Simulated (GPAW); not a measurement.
## Cost against accuracy in the optics of C

How far do the settings move the optical read-outs of C?

Program: GPAW 26.7.0. Level of theory: DFT, PBE, plane-wave PAW (GPAW data sets), scalar-relativistic, RPA, optical limit. Results are calculated unless marked as measured.

## Step 1: Starting point

It takes space group Fd-3m (No. 227, cubic). The conventional cell has a = 3.567 Å, b = 3.567 Å, c = 3.567 Å, α = 90.00°, β = 90.00°, γ = 90.00°. Nearest to C lie 4 C at 1.54 Å.

Structure file:

```cif
data_structure
_symmetry_space_group_name_H-M 'P 1'
_symmetry_Int_Tables_number 1
_cell_length_a 2.5221
_cell_length_b 2.5221
_cell_length_c 2.5221
_cell_angle_alpha 60.000
_cell_angle_beta 60.000
_cell_angle_gamma 60.000
_cell_volume 11.34
loop_
_atom_site_label
_atom_site_type_symbol
_atom_site_fract_x
_atom_site_fract_y
_atom_site_fract_z
_atom_site_occupancy
C1 C 0.75000 0.75000 0.75000 1
C2 C 0.50000 0.50000 0.50000 1
```

## Step 2: Ground state

The self-consistent density comes first; it also tells whether there is a gap, which decides the occupations and the need for a Drude term.

This step: DFT, PBE, plane-wave PAW (GPAW data sets), scalar-relativistic, ground state (GPAW 26.7.0).

Input file gs.py:

```python
from ase import Atoms
from ase.dft.bandgap import bandgap
from gpaw import GPAW, PW, FermiDirac

atoms = Atoms(['C', 'C'],
              cell=[[0.000000000000, 1.783370000000, 1.783370000000],
                    [1.783370000000, 0.000000000000, 1.783370000000],
                    [1.783370000000, 1.783370000000, 0.000000000000]],
              scaled_positions=[[0.750000000000, 0.750000000000, 0.750000000000],
                                [0.500000000000, 0.500000000000, 0.500000000000]],
              pbc=[True, True, True])
atoms.calc = GPAW(mode=PW(500), xc='PBE', kpts={'size': (11, 11, 11), 'gamma': True},
                  occupations=FermiDirac(0.05), maxiter=150, txt='gs.txt')
print('energy (eV)', atoms.get_potential_energy())
print('Fermi level (eV)', atoms.calc.get_fermi_level())
print('valence electrons', atoms.calc.get_number_of_electrons())
print('gap (eV)', bandgap(atoms.calc, output=None)[0])
print('direct gap (eV)', bandgap(atoms.calc, direct=True, output=None)[0])
atoms.calc.write('gs.gpw')
```

The run is started by

```
$ OMP_NUM_THREADS=1 python gs.py
```

Numbers of over 12 decimals in the logs are rounded to 6 here.

The program printed:

```text
__  _  _
 | _ |_)|_||  |
 |__||  | ||/\| - 26.7.0

Versions:
  Python: 3.12.14
  ASE:    3.29.0
  Numpy:  2.5.5
  Scipy:  1.18.1
  Libxc:  7.0.0

Input parameters:
  mode=PW(ecut=500.0),
  kpts=MonkhorstPack(size=(11, 11, 11), gamma=True),
  maxiter=150,
  occupations=Occupations(name='fermi-dirac', width=0.05, fixmagmom=False),
  xc=XC(name='PBE')

Diagonalizing LCAO Hamiltonian
Converting LCAO to pw mode

          C
[...]
|          6 |        17.666 |     0.000 |
|          7 |        25.405 |     0.000 |

Gap: 4.129 eV
Transition (v -> c):
  (s=0, k=0, n=3, [0.00, 0.00, 0.00]) -> (s=0, k=20, n=4, [0.36, 0.36, 0.00])
Direct/indirect transitions are different
Direct gap: 5.597 eV
Transition at: (s=0, k=0, n=3, [0.00, 0.00, 0.00])

--- standard output ---
energy (eV) -18.168857
Fermi level (eV) 13.851375
valence electrons 8.0
gap (eV) 4.128919
direct gap (eV) 5.596739
[key lines of the parts left out:]
Converged in 7 steps
Free energy:     -18.168857
dipole moment: (2.140847, 2.140847, 2.140847)  # |e|*Ang
```

Wall time 4.4 s (1 thread of Intel Xeon Platinum 8488C (Sapphire Rapids), shared host); peak memory 0.12 GiB.

Read-outs, printed or worked out from the files:

* energy: -18.17 eV
* Fermi energy: 13.85 eV
* gap on the k-mesh: 4.129 eV
* direct gap on the mesh: 5.597 eV
* electrons: 8

There is a gap, 4.13 eV on this mesh (points off the mesh can give less), so no carriers' term is needed.

## Step 3: Bands for the response

At the fixed density, many empty bands are solved on the mesh of the response, since the spectrum sums over them.

This step: DFT, PBE, plane-wave PAW (GPAW data sets), scalar-relativistic, bands at fixed density (GPAW 26.7.0).

Input file nscf.py:

```python
from ase.dft.bandgap import bandgap
from gpaw import GPAW, FermiDirac

calc = GPAW('gs.gpw').fixed_density(kpts={'size': (17, 17, 17), 'gamma': True}, nbands=19, convergence={'bands': 13},
                                    occupations=FermiDirac(0.001), txt='nscf.txt')
print('gap (eV)', bandgap(calc, output=None)[0])
print('direct gap (eV)', bandgap(calc, direct=True, output=None)[0])
print('top band over the Fermi level (eV)', min(calc.get_eigenvalues(kpt=k)[12] for k in range(len(calc.get_ibz_k_points()))) - calc.get_fermi_level())
calc.write('full.gpw', mode='all')
```

The run is started by

```
$ OMP_NUM_THREADS=1 python nscf.py
```

The program printed:

```text
Diagonalizing LCAO Hamiltonian
Converting LCAO to pw mode
convergence criteria:
- Maximum integral of absolute [eigenst]ate change: 4e-08 eV^2 / valence electron
maximum number of iterations: 150

SCF iterations
|iter     |      energy | eigst |  dens |
|iter:   1||             | +2.78 |       |
|iter:   2||             | +1.02 |       |
|iter:   3||             | -1.27 |       |
|iter:   4||             | -3.02 |       |
|iter:   5||             | -5.03 |       |
|iter:   6||             | -6.61 |       |
|iter:   7||             | -7.88c|       |
SCF steps: 7
  __  _  _
 | _ |_)|_||  |
 |__||  | ||/\| - 26.7.0

Versions:
  Python: 3.12.14
  ASE:    3.29.0
  Numpy:  2.5.5
  Scipy:  1.18.1
  Libxc:  7.0.0

Input parameters:
  mode=PW(ecut=500.0),
  convergence={'bands': 13},
  gpts=array([14, 14, 14]),
  kpts=MonkhorstPack(size=(17, 17, 17), gamma=True),
  maxiter=150,
  nbands=19,
  occupations=Occupations(name='fermi-dirac', width=0.001, fixmagmom=False),
  parallel={},
  xc=XC(name='PBE')

--- standard output ---
gap (eV) 4.132085
direct gap (eV) 5.596739
top band over the Fermi level (eV) 25.764189
```

Run time: 11 s. Hardware: 1 thread; peak memory 0.15 GiB.

Numbers from this step:

```
gap on the k-mesh : 4.132 eV
```

## Step 4: Dielectric function, RPA

Local fields let the induced charge screen the field inside the cell, which as a rule lowers ε, most along directions where the density is uneven.

This step: DFT, PBE, plane-wave PAW (GPAW data sets), scalar-relativistic, RPA, optical limit (GPAW 26.7.0).

Input file df.py:

```python
from gpaw.response.df import DielectricFunction

df = DielectricFunction('full.gpw', frequencies={'type': 'nonlinear', 'domega0': 0.03, 'omega2': 8},
                        ecut=50,
                        eta=0.15,
                        nbands=13,
                        txt='df.txt')
for direction in ['x']:
    df.get_dielectric_function(xc='RPA', direction=direction, filename=f'df_{direction}.csv')
```

The run is started by

```
$ OMP_NUM_THREADS=1 python df.py
```

The program printed:

```text
Using integrator: PointIntegrator
NonLinearFrequencyDescriptor(from 0.000 to 64.253 eV, 496 points)
Nonperiodic BCs:  [False False False]
Using integrator: PointIntegrator
NonLinearFrequencyDescriptor(from 0.000 to 64.253 eV, 496 points)
Nonperiodic BCs:  [False False False]

Calculating chi0 body with:
    Ground state adapter containing:
    Number of spins: 1
    Number of kpoints: 4913
    Number of irreducible kpoints: 165
    Number of completely occupied states: 4
    Number of partially occupied states: 4

    Linear response parametrization:
    q_c: [0.0, 0.0, 0.0]
[...]
Calculating chi0 optical extensions with:
    Ground state adapter containing:
    Number of spins: 1
    Number of kpoints: 4913
    Number of irreducible kpoints: 165
    Number of completely occupied states: 4
    Number of partially occupied states: 4

    Linear response parametrization:
    Number of frequency points: 496
    Planewave cutoff: 50.0
    Number of bands: 13
    Number of planewaves: 15
    Broadening (eta): 0.15
Integrating chi0 head and wings.

Symmetries of q_c:
    Direct symmetries (Uq -> q): 24
    Indirect symmetries (TUq -> q): 24
In total 48 allowed symmetries.

165 groups of equivalent kpoints. 96.641563% reduction.

Integral kind: spectral function wings
```

Wall time 2.7 s (1 thread); peak memory 0.17 GiB.

This step gave:

| Item | Value |
| --- | --- |
| electronic dielectric constant ε∞, mean over x, y and z (by symmetry where fewer were run) | 5.777 |
| main peak of Im epsilon, first axis | 11.07 eV |

The Im ε, E ∥ x has structure finer than the step of the table below, so its rows give means over 0.5 eV, whole bins alone (the curve runs from 0 to 14.0 eV). Peaks (eV: height): 11.10: 21.5, 11.71: 21.6, 13.60: 9.16.

Values under the direct gap are tails of Lorentzian lines. Table of Im ε, E ∥ x by photon energy; means over each step:

photon energy (eV), Im ε, E ∥ x and a bar:
```
      0.5        0.0 
      1.0        0.0 
      1.5        0.0 
      2.0        0.0 
      2.5        0.0 
      3.0        0.1 
      3.5        0.1 
      4.0        0.1 
      4.5        0.1 
      5.0        0.2 
      5.5        0.5 #
      6.0        1.8 ###
      6.5        2.3 ####
      7.0        2.8 #####
      7.5        3.4 ######
      8.0        3.7 ######
      8.5        4.4 #######
      9.0        5.1 ########
      9.5        6.0 ##########
     10.0        7.3 ############
     10.5       10.6 #################
     11.0       18.3 ##############################
     11.5       18.1 ##############################
     12.0       13.8 #######################
     12.5        6.7 ###########
     13.0        6.3 ##########
     13.5        8.4 ##############
```

## Step 5: Scissors of 0.4 eV

A scissors shift moves all empty bands up rigidly, as a cheap stand-in for the quasiparticle correction.

Changes to df.py since step 4:

```diff
@@ -6,2 +6,3 @@
                         nbands=13,
+                        eshift=0.4,
                         txt='df.txt')
```

The run is started by

```
$ OMP_NUM_THREADS=1 python df.py
```

The program printed:

```text
Using integrator: PointIntegrator
NonLinearFrequencyDescriptor(from 0.000 to 64.253 eV, 496 points)
Nonperiodic BCs:  [False False False]
Using integrator: PointIntegrator
NonLinearFrequencyDescriptor(from 0.000 to 64.253 eV, 496 points)
Nonperiodic BCs:  [False False False]

Calculating chi0 body with:
    Ground state adapter containing:
    Number of spins: 1
    Number of kpoints: 4913
    Number of irreducible kpoints: 165
    Number of completely occupied states: 4
    Number of partially occupied states: 4

    Linear response parametrization:
    q_c: [0.0, 0.0, 0.0]
[...]
Calculating chi0 optical extensions with:
    Ground state adapter containing:
    Number of spins: 1
    Number of kpoints: 4913
    Number of irreducible kpoints: 165
    Number of completely occupied states: 4
    Number of partially occupied states: 4

    Linear response parametrization:
    Number of frequency points: 496
    Planewave cutoff: 50.0
    Number of bands: 13
    Number of planewaves: 15
    Broadening (eta): 0.15
Integrating chi0 head and wings.

Symmetries of q_c:
    Direct symmetries (Uq -> q): 24
    Indirect symmetries (TUq -> q): 24
In total 48 allowed symmetries.

165 groups of equivalent kpoints. 96.641563% reduction.

Integral kind: spectral function wings
```

The job ended after 2.7 s (1 thread; peak memory 0.17 GiB).

Numbers from this step:

| Quantity | Value |
| --- | --- |
| electronic dielectric constant ε∞, mean over x, y and z (by symmetry where fewer were run) | 5.611 |
| main peak of Im epsilon, first axis | 11.47 eV |

The Im ε has structure finer than the step of the table below, so its rows give means over 0.5 eV, whole bins alone (the curve runs from 0 to 14.0 eV). Peaks (eV: height): base run 11.10: 21.5, 11.71: 21.6, 13.60: 9.16; scissors of 0.4 eV 11.48: 21.8, 12.10: 21.6.

The runs together. The Im ε by photon energy; means over each step:

| photon energy (eV) | base run | scissors of 0.4 eV |
| --- | --- | --- |
| 0.5 | 0.00650 | 0.00573 |
| 1.0 | 0.0133 | 0.0117 |
| 1.5 | 0.0206 | 0.0180 |
| 2.0 | 0.0287 | 0.0250 |
| 2.5 | 0.0383 | 0.0331 |
| 3.0 | 0.0501 | 0.0428 |
| 3.5 | 0.0654 | 0.0549 |
| 4.0 | 0.0870 | 0.0709 |
| 4.5 | 0.122 | 0.0943 |
| 5.0 | 0.198 | 0.134 |
| 5.5 | 0.546 | 0.229 |
| 6.0 | 1.77 | 0.708 |
| 6.5 | 2.34 | 1.87 |
| 7.0 | 2.80 | 2.66 |
| 7.5 | 3.37 | 2.83 |
| 8.0 | 3.72 | 3.46 |
| 8.5 | 4.38 | 3.83 |
| 9.0 | 5.05 | 4.39 |
| 9.5 | 5.98 | 5.32 |
| 10.0 | 7.28 | 6.12 |
| 10.5 | 10.6 | 7.96 |
| 11.0 | 18.3 | 11.4 |
| 11.5 | 18.1 | 18.8 |
| 12.0 | 13.8 | 18.8 |
| 12.5 | 6.66 | 11.5 |
| 13.0 | 6.29 | 6.30 |
| 13.5 | 8.42 | 6.62 |

ε∞ goes from 5.78 to 5.61 and the main peak goes from 11.1 to 11.5 eV, at about the same cost with the bands' step included (this step alone took 2.7 s, against 2.7 s).

## Step 6: Scissors of 0.8 eV

Changes to df.py since step 5:

```diff
@@ -6,3 +6,3 @@
                         nbands=13,
-                        eshift=0.4,
+                        eshift=0.8,
                         txt='df.txt')
```

The run is started by

```
$ OMP_NUM_THREADS=1 python df.py
```

The program printed:

```text
Using integrator: PointIntegrator
NonLinearFrequencyDescriptor(from 0.000 to 64.253 eV, 496 points)
Nonperiodic BCs:  [False False False]
Using integrator: PointIntegrator
NonLinearFrequencyDescriptor(from 0.000 to 64.253 eV, 496 points)
Nonperiodic BCs:  [False False False]

Calculating chi0 body with:
    Ground state adapter containing:
    Number of spins: 1
    Number of kpoints: 4913
    Number of irreducible kpoints: 165
    Number of completely occupied states: 4
    Number of partially occupied states: 4

    Linear response parametrization:
    q_c: [0.0, 0.0, 0.0]
[...]
Calculating chi0 optical extensions with:
    Ground state adapter containing:
    Number of spins: 1
    Number of kpoints: 4913
    Number of irreducible kpoints: 165
    Number of completely occupied states: 4
    Number of partially occupied states: 4

    Linear response parametrization:
    Number of frequency points: 496
    Planewave cutoff: 50.0
    Number of bands: 13
    Number of planewaves: 15
    Broadening (eta): 0.15
Integrating chi0 head and wings.

Symmetries of q_c:
    Direct symmetries (Uq -> q): 24
    Indirect symmetries (TUq -> q): 24
In total 48 allowed symmetries.

165 groups of equivalent kpoints. 96.641563% reduction.

Integral kind: spectral function wings
```

Elapsed: 2.7 s, on 1 thread; peak memory 0.17 GiB.

Read-outs, printed or worked out from the files:

| Quantity | Value |
| --- | --- |
| electronic dielectric constant ε∞, mean over x, y and z (by symmetry where fewer were run) | 5.458 |
| main peak of Im epsilon, first axis | 11.87 eV |

The Im ε has structure finer than the step of the table below, so its rows give means over 0.25 eV, whole bins alone (the curve runs from 0 to 14.0 eV). Peaks (eV: height): base run 11.103: 21.5, 11.710: 21.6, 13.599: 9.16; scissors of 0.8 eV 11.866: 21.9, 12.504: 21.6.

The runs together. The Im ε by photon energy; means over each step:

| photon energy (eV) | base run | scissors of 0.8 eV |
| --- | --- | --- |
| 0.25 | 0.00324 | 0.00253 |
| 0.50 | 0.00650 | 0.00508 |
| 0.75 | 0.00982 | 0.00767 |
| 1.00 | 0.0132 | 0.0103 |
| 1.25 | 0.0168 | 0.0131 |
| 1.50 | 0.0205 | 0.0159 |
| 1.75 | 0.0245 | 0.0189 |
| 2.00 | 0.0287 | 0.0220 |
| 2.25 | 0.0333 | 0.0253 |
| 2.50 | 0.0382 | 0.0289 |
| 2.75 | 0.0438 | 0.0327 |
| 3.00 | 0.0500 | 0.0369 |
| 3.25 | 0.0570 | 0.0416 |
| 3.50 | 0.0652 | 0.0468 |
| 3.75 | 0.0749 | 0.0526 |
| 4.00 | 0.0867 | 0.0593 |
| 4.25 | 0.101 | 0.0670 |
| 4.50 | 0.121 | 0.0762 |
| 4.75 | 0.149 | 0.0873 |
| 5.00 | 0.192 | 0.101 |
| 5.25 | 0.282 | 0.120 |
| 5.50 | 0.535 | 0.145 |
| 5.75 | 0.983 | 0.184 |
| 6.00 | 2.05 | 0.259 |
| 6.25 | 1.72 | 0.470 |
| 6.50 | 2.27 | 0.858 |
| 6.75 | 3.17 | 1.90 |
| 7.00 | 2.59 | 1.81 |
| 7.25 | 3.10 | 2.07 |
| 7.50 | 3.29 | 3.11 |
| 7.75 | 3.66 | 2.70 |
| 8.00 | 3.57 | 2.93 |
| 8.25 | 4.16 | 3.32 |
| 8.50 | 4.46 | 3.57 |
| 8.75 | 4.34 | 3.60 |
| 9.00 | 5.09 | 4.00 |
| 9.25 | 5.64 | 4.47 |
| 9.50 | 5.95 | 4.30 |
| 9.75 | 6.37 | 4.95 |
| 10.00 | 7.04 | 5.57 |
| 10.25 | 9.24 | 5.83 |
| 10.50 | 10.3 | 6.34 |
| 10.75 | 13.2 | 6.78 |
| 11.00 | 19.8 | 8.80 |
| 11.25 | 17.6 | 10.1 |
| 11.50 | 17.6 | 12.3 |
| 11.75 | 20.2 | 18.7 |
| 12.00 | 13.3 | 18.7 |
| 12.25 | 8.45 | 16.8 |
| 12.50 | 6.49 | 20.5 |
| 12.75 | 6.00 | 14.9 |
| 13.00 | 6.20 | 9.18 |
| 13.25 | 7.24 | 6.73 |
| 13.50 | 8.78 | 6.04 |
| 13.75 | 7.88 | 6.12 |

ε∞ goes from 5.78 to 5.46 and the main peak goes from 11.1 to 11.9 eV, at about the same cost with the bands' step included (this step alone took 2.7 s, against 2.7 s).

## Step 7: Scissors of 1.2 eV

The gap is opened by hand; the transitions move up and the static response falls.

Changes to df.py since step 6:

```diff
@@ -6,3 +6,3 @@
                         nbands=13,
-                        eshift=0.8,
+                        eshift=1.2,
                         txt='df.txt')
```

The run is started by

```
$ OMP_NUM_THREADS=1 python df.py
```

The program printed:

```text
Using integrator: PointIntegrator
NonLinearFrequencyDescriptor(from 0.000 to 64.253 eV, 496 points)
Nonperiodic BCs:  [False False False]
Using integrator: PointIntegrator
NonLinearFrequencyDescriptor(from 0.000 to 64.253 eV, 496 points)
Nonperiodic BCs:  [False False False]

Calculating chi0 body with:
    Ground state adapter containing:
    Number of spins: 1
    Number of kpoints: 4913
    Number of irreducible kpoints: 165
    Number of completely occupied states: 4
    Number of partially occupied states: 4

    Linear response parametrization:
    q_c: [0.0, 0.0, 0.0]
[...]
Calculating chi0 optical extensions with:
    Ground state adapter containing:
    Number of spins: 1
    Number of kpoints: 4913
    Number of irreducible kpoints: 165
    Number of completely occupied states: 4
    Number of partially occupied states: 4

    Linear response parametrization:
    Number of frequency points: 496
    Planewave cutoff: 50.0
    Number of bands: 13
    Number of planewaves: 15
    Broadening (eta): 0.15
Integrating chi0 head and wings.

Symmetries of q_c:
    Direct symmetries (Uq -> q): 24
    Indirect symmetries (TUq -> q): 24
In total 48 allowed symmetries.

165 groups of equivalent kpoints. 96.641563% reduction.

Integral kind: spectral function wings
```

It took 2.7 s on 1 thread; peak memory 0.17 GiB.

This step gave:

| Quantity | Value |
| --- | --- |
| electronic dielectric constant ε∞, mean over x, y and z (by symmetry where fewer were run) | 5.315 |
| main peak of Im epsilon, first axis | 12.27 eV |

The Im ε has structure finer than the step of the table below, so its rows give means over 0.5 eV, whole bins alone (the curve runs from 0 to 14.0 eV). Peaks (eV: height): base run 11.10: 21.5, 11.71: 21.6, 13.60: 9.16; scissors of 1.2 eV 12.26: 21.8, 12.92: 21.5.

The runs together. Im ε against photon energy; means over each step:

```csv
photon energy (eV),base run,scissors of 1.2 eV
0.5,0.00650,0.00454
1.0,0.0133,0.00921
1.5,0.0206,0.0141
2.0,0.0287,0.0195
2.5,0.0383,0.0255
3.0,0.0501,0.0324
3.5,0.0654,0.0406
4.0,0.0870,0.0507
4.5,0.122,0.0638
5.0,0.198,0.0820
5.5,0.546,0.110
6.0,1.77,0.162
6.5,2.34,0.344
7.0,2.80,1.30
7.5,3.37,1.93
8.0,3.72,2.90
8.5,4.38,3.09
9.0,5.05,3.57
9.5,5.98,4.20
10.0,7.28,4.59
10.5,10.6,5.66
11.0,18.3,6.51
11.5,18.1,9.29
12.0,13.8,15.0
12.5,6.66,17.8
13.0,6.29,18.1
13.5,8.42,8.19
```

ε∞ goes from 5.78 to 5.32 and the main peak goes from 11.1 to 12.3 eV, at about the same cost with the bands' step included (this step alone took 2.7 s, against 2.7 s).

[end of part 1 of 2]

[Machine, clock and banner lines and Python warnings are left out of the logs.]

[Logs are printed without paths, hosts, clocks, repeated set-up lines and the standing remarks that a program may print on its own settings, such as how far it seeks lower states.]

[Hosts, paths, dates, database ids (printed as entryN), source tags and the programs' standing remarks are cut or masked in the printed files.]
